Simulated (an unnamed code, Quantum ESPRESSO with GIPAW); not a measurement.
# Solid-state NMR of Cs2NaYCl6 by GIPAW

The task is to compute NMR shifts of Cs2NaYCl6 site by site and to simulate its spectra.

Program: Quantum ESPRESSO with GIPAW 8.0dev (patched build). Level of theory: DFT, PBEsol, plane-wave PAW (pslibrary 1.0.0 recipes), scalar-relativistic, GIPAW; a patched development version of the program. Results are calculated unless marked as measured.

### 1. Set-up

It takes space group Fm-3m (No. 225, cubic). Conventional cell: a = 10.740 Å, b = 10.740 Å, c = 10.740 Å, α = 90.00°, β = 90.00°, γ = 90.00°. Nearest to Cs lie 12 Cl at 3.80 Å. Y has 6 Cl at 2.61 Å nearest. Nearest to Cl lie 1 Y at 2.61 Å and 1 Na at 2.76 Å and 4 Cs at 3.80 Å. Nearest to Na lie 6 Cl at 2.76 Å. Farther neighbours and most contacts between anions are not listed.

The cell is an entry of the Crystallography Open Database; it need not be the form that is stable at ambient conditions.

This structure had its atoms relaxed beforehand (DFT, PBEsol, plane-wave PAW (pslibrary 1.0.0 recipes), Quantum ESPRESSO with GIPAW), starting from the database entry, since shieldings follow bond lengths closely.

### 2. The SCF step

GIPAW is a response on top of the ground state, so the wavefunctions come first. Their errors pass straight into the induced current, hence the tight threshold. No empty states are asked for: the response is solved without them. The mesh has a spacing of 0.34 Å⁻¹ at most. The PAW files were made with ld1.x from the pslibrary 1.0.0 recipes, with GIPAW reconstruction switched on (the recipe of Cs slightly mended, as the packaged one fails to give a sound file).

The input, scf.in:

```
&control
  calculation = 'scf'
  prefix = 'x'
  outdir = './tmp/'
  pseudo_dir = './'
/
&system
  ibrav = 0
  nat = 10
  ntyp = 4
  ecutwfc = 75
  ecutrho = 450
  nbnd = 40
/
&electrons
  conv_thr = 1.0d-10
  mixing_beta = 0.7
  electron_maxstep = 100
/
ATOMIC_SPECIES
  Cs 132.905 Cs.pbesol-spnd-kjpaw_psl.1.0.0-gipaw.UPF
  Y 88.906 Y.pbesol-spn-kjpaw_psl.1.0.0-gipaw.UPF
  Cl 35.450 Cl.pbesol-n-kjpaw_psl.1.0.0-gipaw.UPF
  Na 22.990 Na.pbesol-spn-kjpaw_psl.1.0.0-gipaw.UPF
CELL_PARAMETERS angstrom
  0.00000000 5.36980000 5.36980000
  5.36980000 0.00000000 5.36980000
  5.36980000 5.36980000 0.00000000
ATOMIC_POSITIONS crystal
  Cs 0.75000000 0.75000000 0.75000000
  Cs 0.25000000 0.25000000 0.25000000
  Y 0.00000000 0.00000000 -0.00000000
  Cl 0.75680747 0.75680747 0.24319253
  Cl 0.24319253 0.24319253 0.75680747
  Cl 0.75680747 0.24319253 0.75680747
  Cl 0.24319253 0.75680747 0.75680747
  Cl 0.24319253 0.75680747 0.24319253
  Cl 0.75680747 0.24319253 0.24319253
  Na 0.50000000 0.50000000 0.50000000
K_POINTS automatic
  3 3 3 0 0 0
```

Run with:

```bash
$ mpirun -np 4 pw.x -nk 4 -in scf.in > scf.out
```

Output:

```text
using ibrav=0 with symmetry is DISCOURAGED, use correct ibrav instead

     bravais-lattice index     =            0
     lattice parameter (alat)  =      14.3507  a.u.
     unit-cell volume          =    2089.7817 (a.u.)^3
     number of atoms/cell      =           10
     number of atomic types    =            4
     number of electrons       =        80.00
     number of Kohn-Sham states=           40
     kinetic-energy cutoff     =      75.0000  Ry
     charge density cutoff     =     450.0000  Ry
     scf convergence threshold =      1.0E-10
     mixing beta               =       0.7000
     number of iterations used =            8  plain     mixing
     Exchange-correlation= SLA-PW-PSX-PSC
                           (   1   4  10   8   0   0   0)
[...]
Cs                9.00   132.90500     Cs( 1.00)
     Y                11.00    88.90600     Y ( 1.00)
     Cl                7.00    35.45000     Cl( 1.00)
     Na                9.00    22.99000     Na( 1.00)

     48 Sym. Ops., with inversion, found
[...]
number of k points=     4
[...]
Dense  grid:   337021 G-vectors     FFT dimensions: ( 100, 100, 100)

     Smooth grid:   183527 G-vectors     FFT dimensions: (  80,  80,  80)

     Initial potential from superposition of free atoms

     starting charge      79.9117, renormalised to      80.0000
     Starting wfcs are   52 randomized atomic wfcs

     Self-consistent Calculation

     iteration #  1     ecut=    75.00 Ry     beta= 0.70
     Davidson diagonalization with overlap
     ethr =  1.00E-02,  avg # of iterations =  1.0

     Threshold (ethr) on eigenvalues was too large:
     Diagonalizing with lowered threshold

     Davidson diagonalization with overlap
     ethr =  3.92E-04,  avg # of iterations =  2.5

     total energy              =   -1674.96011712 Ry
     estimated scf accuracy    <       0.26703670 Ry

     iteration #  2     ecut=    75.00 Ry     beta= 0.70
     Davidson diagonalization with overlap
     ethr =  3.34E-04,  avg # of iterations =  4.2

     total energy              =   -1675.03392132 Ry
     estimated scf accuracy    <       0.10715992 Ry

     iteration #  3     ecut=    75.00 Ry     beta= 0.70
[...]
total energy              =   -1675.05838432 Ry
     estimated scf accuracy    <       0.00689346 Ry

[...]
total energy              =   -1675.06045789 Ry
[...]
iteration # 12     ecut=    75.00 Ry     beta= 0.70
     Davidson diagonalization with overlap
     ethr =  1.69E-12,  avg # of iterations =  2.0

     total energy              =   -1675.06045789 Ry
     estimated scf accuracy    <          3.3E-10 Ry

     iteration # 13     ecut=    75.00 Ry     beta= 0.70
     Davidson diagonalization with overlap
     ethr =  4.18E-13,  avg # of iterations =  5.0

     End of self-consistent calculation
     [one-electron energies left out]

!    total energy              =   -1675.06045789 Ry
     total all-electron energy =    -43757.566012 Ry
     estimated scf accuracy    <          3.3E-11 Ry

     The total energy is the sum of the following terms:
     one-electron contribution =    -167.46936494 Ry
     hartree contribution      =     117.00345724 Ry
     xc contribution           =    -138.88112064 Ry
     ewald contribution        =    -296.11005425 Ry
     one-center paw contrib.   =   -1189.60337529 Ry

     convergence has been achieved in  13 iterations
[...]
JOB DONE.
```

The job ended after 68 s (4 MPI ranks of Arm Neoverse V2, shared host; peak memory 2.3 GiB).

It converged in 13 cycles to an estimated accuracy of 3e-11 Ry, on 4 irreducible k-points.

### 3. Magnetic response

A uniform field breaks periodicity, so gipaw.x applies it as a wave of small q and takes the limit. It solves for the first-order states, builds the induced current and gets the field at each nucleus by Biot–Savart; the PAW spheres add what the smooth waves miss near the nuclei. pawproj makes the reconstruction use the PAW data sets' own projectors.

The input, nmr.in:

```
&inputgipaw
  job = 'nmr'
  prefix = 'x'
  tmp_dir = './tmp/'
  restart_mode = 'from_scratch'
  verbosity = 'low'
  q_gipaw = 0.01
  spline_ps = .true.
  conv_threshold = 1.0d-11
  use_nmr_macroscopic_shape = .false.
  pawproj(1) = .true.
  pawproj(2) = .true.
  pawproj(3) = .true.
  pawproj(4) = .true.
/
```

Run with:

```bash
$ mpirun -np 4 gipaw.x -in nmr.in > nmr.out
```

Output:

```text
[banner, memory and clock lines left out]
[a note of our patched build left out]

     Parallelizing q-star over 1 images

     IMPORTANT: XC functional enforced from input :
     Exchange-correlation= PBESOL
                           (   1   4  10   8   0   0   0)
     Any further DFT definition will be discarded
     Please, verify this is what you really want

[...]
projs nearly linearly dependent: l=0  n1,n2= 1, 2  s=  0.99599683
[...]
projs nearly linearly dependent: l=0  n1,n2= 1, 2  s=  0.99281050
[...]
alpha_pv=     97.6355 eV

     spline_ps is .false., expect some extrapolation errors

     q-space interpolation up to    90.00 Rydberg

     GIPAW job: nmr
     NMR macroscopic correction: no
[...]
Computing the magnetic susceptibility     isolve=0    ethr=  0.1000E-10
     Starting from scratch
     k-point #    1 of     4      pool #  1    cpu time:       2.9
[...]
End of magnetic susceptibility calculation

     f-sum rule (1st term):
           -86.7593         -0.0000          0.0000
            -0.0000        -86.7593         -0.0000
            -0.0000          0.0000        -86.7593

     f-sum rule (2nd term):
            -1.0178          0.0000          0.0000
             0.0000         -1.0178          0.0000
            -0.0000          0.0000         -1.0178

     f-sum rule (should be   -87.7609):
           -87.7772         -0.0000          0.0000
            -0.0000        -87.7772         -0.0000
            -0.0000          0.0000        -87.7772

[... susceptibilities left out ...]
     Contributions to the NMR chemical shifts: -------------------------------

     Macroscopic shape contribution in ppm:                    0.00
             0.0000          0.0000          0.0000
             0.0000          0.0000          0.0000
             0.0000          0.0000          0.0000

     Core contribution in ppm:

     Atom  1  Cs  pos: (  1.060660  1.060660  1.060660)  core sigma:        5983.18
     Atom  2  Cs  pos: (  0.353553  0.353553  0.353553)  core sigma:        5983.18
     Atom  3  Y   pos: (  0.000000  0.000000  0.000000)  core sigma:        3553.05
     Atom  4  Cl  pos: (  0.707107  0.707107  1.070287)  core sigma:        1049.87
     Atom  5  Cl  pos: (  0.707107  0.707107  0.343926)  core sigma:        1049.87
     Atom  6  Cl  pos: (  0.707107  1.070287  0.707107)  core sigma:        1049.87
     Atom  7  Cl  pos: (  1.070287  0.707107  0.707107)  core sigma:        1049.87
     Atom  8  Cl  pos: (  0.707107  0.343926  0.707107)  core sigma:        1049.87
     Atom  9  Cl  pos: (  0.343926  0.707107  0.707107)  core sigma:        1049.87
     Atom 10  Na  pos: (  0.707107  0.707107  0.707107)  core sigma:         376.66

     Bare contribution in ppm:

     Atom  1  Cs  pos: (  1.060660  1.060660  1.060660)  bare sigma:          97.30
[...]
Atom  2  Cs  pos: (  0.353553  0.353553  0.353553)  bare sigma:          97.30
[...]
Atom  3  Y   pos: (  0.000000  0.000000  0.000000)  bare sigma:          26.48
[...]
Atom  4  Cl  pos: (  0.707107  0.707107  1.070287)  bare sigma:          60.98
[...]
Atom  5  Cl  pos: (  0.707107  0.707107  0.343926)  bare sigma:          60.98
[...]
Atom  6  Cl  pos: (  0.707107  1.070287  0.707107)  bare sigma:          60.98
[...]
Atom  7  Cl  pos: (  1.070287  0.707107  0.707107)  bare sigma:          60.98
[...]
Atom  8  Cl  pos: (  0.707107  0.343926  0.707107)  bare sigma:          60.98
[...]
Atom  9  Cl  pos: (  0.343926  0.707107  0.707107)  bare sigma:          60.98
[...]
Atom 10  Na  pos: (  0.707107  0.707107  0.707107)  bare sigma:         125.29
[...]
Diamagnetic contribution in ppm:

     Atom  1  Cs  pos: (  1.060660  1.060660  1.060660)  dia sigma:         -22.59
[...]
Atom  2  Cs  pos: (  0.353553  0.353553  0.353553)  dia sigma:         -22.59
[...]
Atom  3  Y   pos: (  0.000000  0.000000  0.000000)  dia sigma:         -28.21
[...]
Atom  4  Cl  pos: (  0.707107  0.707107  1.070287)  dia sigma:          -7.96
[...]
Atom  5  Cl  pos: (  0.707107  0.707107  0.343926)  dia sigma:          -7.96
[...]
Atom  6  Cl  pos: (  0.707107  1.070287  0.707107)  dia sigma:          -7.96
[...]
Atom  7  Cl  pos: (  1.070287  0.707107  0.707107)  dia sigma:          -7.96
[...]
Atom  8  Cl  pos: (  0.707107  0.343926  0.707107)  dia sigma:          -7.96
[...]
Atom  9  Cl  pos: (  0.343926  0.707107  0.707107)  dia sigma:          -7.96
[...]
Atom 10  Na  pos: (  0.707107  0.707107  0.707107)  dia sigma:         108.13
[...]
Paramagnetic contribution in ppm:

     Atom  1  Cs  pos: (  1.060660  1.060660  1.060660)  para sigma:       -3103.27
[...]
Atom  2  Cs  pos: (  0.353553  0.353553  0.353553)  para sigma:       -3103.27
[...]
Atom  3  Y   pos: (  0.000000  0.000000  0.000000)  para sigma:       -2498.43
[...]
Atom  4  Cl  pos: (  0.707107  0.707107  1.070287)  para sigma:        -555.95
[...]
Atom  5  Cl  pos: (  0.707107  0.707107  0.343926)  para sigma:        -555.95
[...]
Atom  6  Cl  pos: (  0.707107  1.070287  0.707107)  para sigma:        -555.95
[...]
Atom  7  Cl  pos: (  1.070287  0.707107  0.707107)  para sigma:        -555.95
[...]
Atom  8  Cl  pos: (  0.707107  0.343926  0.707107)  para sigma:        -555.95
[...]
Atom  9  Cl  pos: (  0.343926  0.707107  0.707107)  para sigma:        -555.95
[...]
Atom 10  Na  pos: (  0.707107  0.707107  0.707107)  para sigma:         589.08
[...]
Paramagnetic US occ-occ contribution in ppm:

     Atom  1  Cs  pos: (  1.060660  1.060660  1.060660)  para_oo sigma:          -1.04
[...]
Atom  2  Cs  pos: (  0.353553  0.353553  0.353553)  para_oo sigma:          -1.04
[...]
Atom  3  Y   pos: (  0.000000  0.000000  0.000000)  para_oo sigma:          -5.48
[...]
Atom  4  Cl  pos: (  0.707107  0.707107  1.070287)  para_oo sigma:           0.50
[...]
Atom  5  Cl  pos: (  0.707107  0.707107  0.343926)  para_oo sigma:           0.50
[...]
Atom  6  Cl  pos: (  0.707107  1.070287  0.707107)  para_oo sigma:           0.50
[...]
Atom  7  Cl  pos: (  1.070287  0.707107  0.707107)  para_oo sigma:           0.50
[...]
Atom  8  Cl  pos: (  0.707107  0.343926  0.707107)  para_oo sigma:           0.50
[...]
Atom  9  Cl  pos: (  0.343926  0.707107  0.707107)  para_oo sigma:           0.50
[...]
Atom 10  Na  pos: (  0.707107  0.707107  0.707107)  para_oo sigma:          -2.04
[...]
Paramagnetic US L_R Q_R contribution in ppm:

     Atom  1  Cs  pos: (  1.060660  1.060660  1.060660)  para_lq sigma:        2621.26
[...]
Atom  2  Cs  pos: (  0.353553  0.353553  0.353553)  para_lq sigma:        2621.26
[...]
Atom  3  Y   pos: (  0.000000  0.000000  0.000000)  para_lq sigma:         988.72
[...]
Atom  4  Cl  pos: (  0.707107  0.707107  1.070287)  para_lq sigma:         160.13
[...]
Atom  5  Cl  pos: (  0.707107  0.707107  0.343926)  para_lq sigma:         160.13
[...]
Atom  6  Cl  pos: (  0.707107  1.070287  0.707107)  para_lq sigma:         160.13
[...]
Atom  7  Cl  pos: (  1.070287  0.707107  0.707107)  para_lq sigma:         160.13
[...]
Atom  8  Cl  pos: (  0.707107  0.343926  0.707107)  para_lq sigma:         160.13
[...]
Atom  9  Cl  pos: (  0.343926  0.707107  0.707107)  para_lq sigma:         160.13
[...]
Atom 10  Na  pos: (  0.707107  0.707107  0.707107)  para_lq sigma:        -658.35
[...]
Total NMR chemical shifts in ppm: ---------------------------------------
     (adopting the Simpson convention for anisotropy and asymmetry)-----------

     Atom  1  Cs  pos: (  1.060660  1.060660  1.060660)  Total sigma:        5574.85
          5574.8507         -0.0000         -0.0000
            -0.0000       5574.8507         -0.0000
            -0.0000         -0.0000       5574.8507

     Cs      1    anisotropy:      0.00    eta:    0.0000
[...]
Atom  2  Cs  pos: (  0.353553  0.353553  0.353553)  Total sigma:        5574.85
[... its tensor is left out ...]
     Atom  3  Y   pos: (  0.000000  0.000000  0.000000)  Total sigma:        2036.14
          2036.1376          0.0000         -0.0000
            -0.0000       2036.1376         -0.0000
             0.0000         -0.0000       2036.1376

     Y       3    anisotropy:      0.00    eta:    0.0000
[...]
Atom  4  Cl  pos: (  0.707107  0.707107  1.070287)  Total sigma:         707.56
           623.3347         -0.0000         -0.0000
            -0.0000        623.3347          0.0000
             0.0000          0.0000        876.0129

     Cl      4    anisotropy:    252.68    eta:    0.0000
[...]
Atom  5  Cl  pos: (  0.707107  0.707107  0.343926)  Total sigma:         707.56
[... its tensor is left out ...]
     Atom  6  Cl  pos: (  0.707107  1.070287  0.707107)  Total sigma:         707.56
[... its tensor is left out ...]
     Atom  7  Cl  pos: (  1.070287  0.707107  0.707107)  Total sigma:         707.56
[... its tensor is left out ...]
     Atom  8  Cl  pos: (  0.707107  0.343926  0.707107)  Total sigma:         707.56
[... its tensor is left out ...]
     Atom  9  Cl  pos: (  0.343926  0.707107  0.707107)  Total sigma:         707.56
[... its tensor is left out ...]
     Atom 10  Na  pos: (  0.707107  0.707107  0.707107)  Total sigma:         538.77
           538.7706         -0.0000         -0.0000
            -0.0000        538.7706          0.0000
            -0.0000          0.0000        538.7706

     Na     10    anisotropy:      0.00    eta:    0.0000
[...]
```

Wall time 12 min (4 MPI ranks); peak memory 1.3 GiB; 48 min of CPU time.

The f-sum rule is met to 0.016 of 87.8 (0.02 %). Converged shieldings require that this miss be small, but a small miss does not prove them.

From the symmetric part of each tensor, with principal values σ11 ≤ σ22 ≤ σ33: σ_iso is their mean, the span is σ33 − σ11 and the skew 3(σ_iso − σ22)/span. (gipaw.x prints an anisotropy in another convention.)

| site | atom no. | atoms in cell | σ_iso (ppm) | span (ppm) | skew |
| --- | --- | --- | --- | --- | --- |
| Cs | 1 | 2 | 5575 | 0 | - |
| Y | 3 | 1 | 2036.1 | 0.0 | - |
| Cl | 4 | 6 | 707.6 | 252.7 | 1.00 |
| Na | 10 | 1 | 538.8 | 0.0 | - |

The macroscopic shape term is switched off. For a spherical sample the valence susceptibility of this run would add about 9 ppm to every site, a rough estimate, since the susceptibility converges slowly and lacks part of the PAW terms. Differences within the crystal don't depend on it, but shieldings of different compounds can't be compared to better than a few ppm without it.

Cs, Y and Na sit on cubic site symmetry, where the tensor must be isotropic. An axis of order three or more runs through Cl, so two principal values coincide and the skew is ±1. In this run the largest span is that of Cl (site symmetry 4mm), with principal values 623.3, 623.3 and 876.0 ppm.

[end of part 1 of 2]

[Banner, clock, file and message-heading lines were taken out of the pw.x and gipaw.x logs.]

[Logs are printed without paths, hosts, clocks, repeated set-up lines and the standing remarks that a program may print on its own settings, such as how far it seeks lower states.]

[Hosts, paths, dates, database ids (printed as entryN), source tags and the programs' standing remarks are cut or masked in the printed files.]

[Where no reference line passes its bar on scatter, no shift is given, so a measured shift of this compound may stand uncompared.]
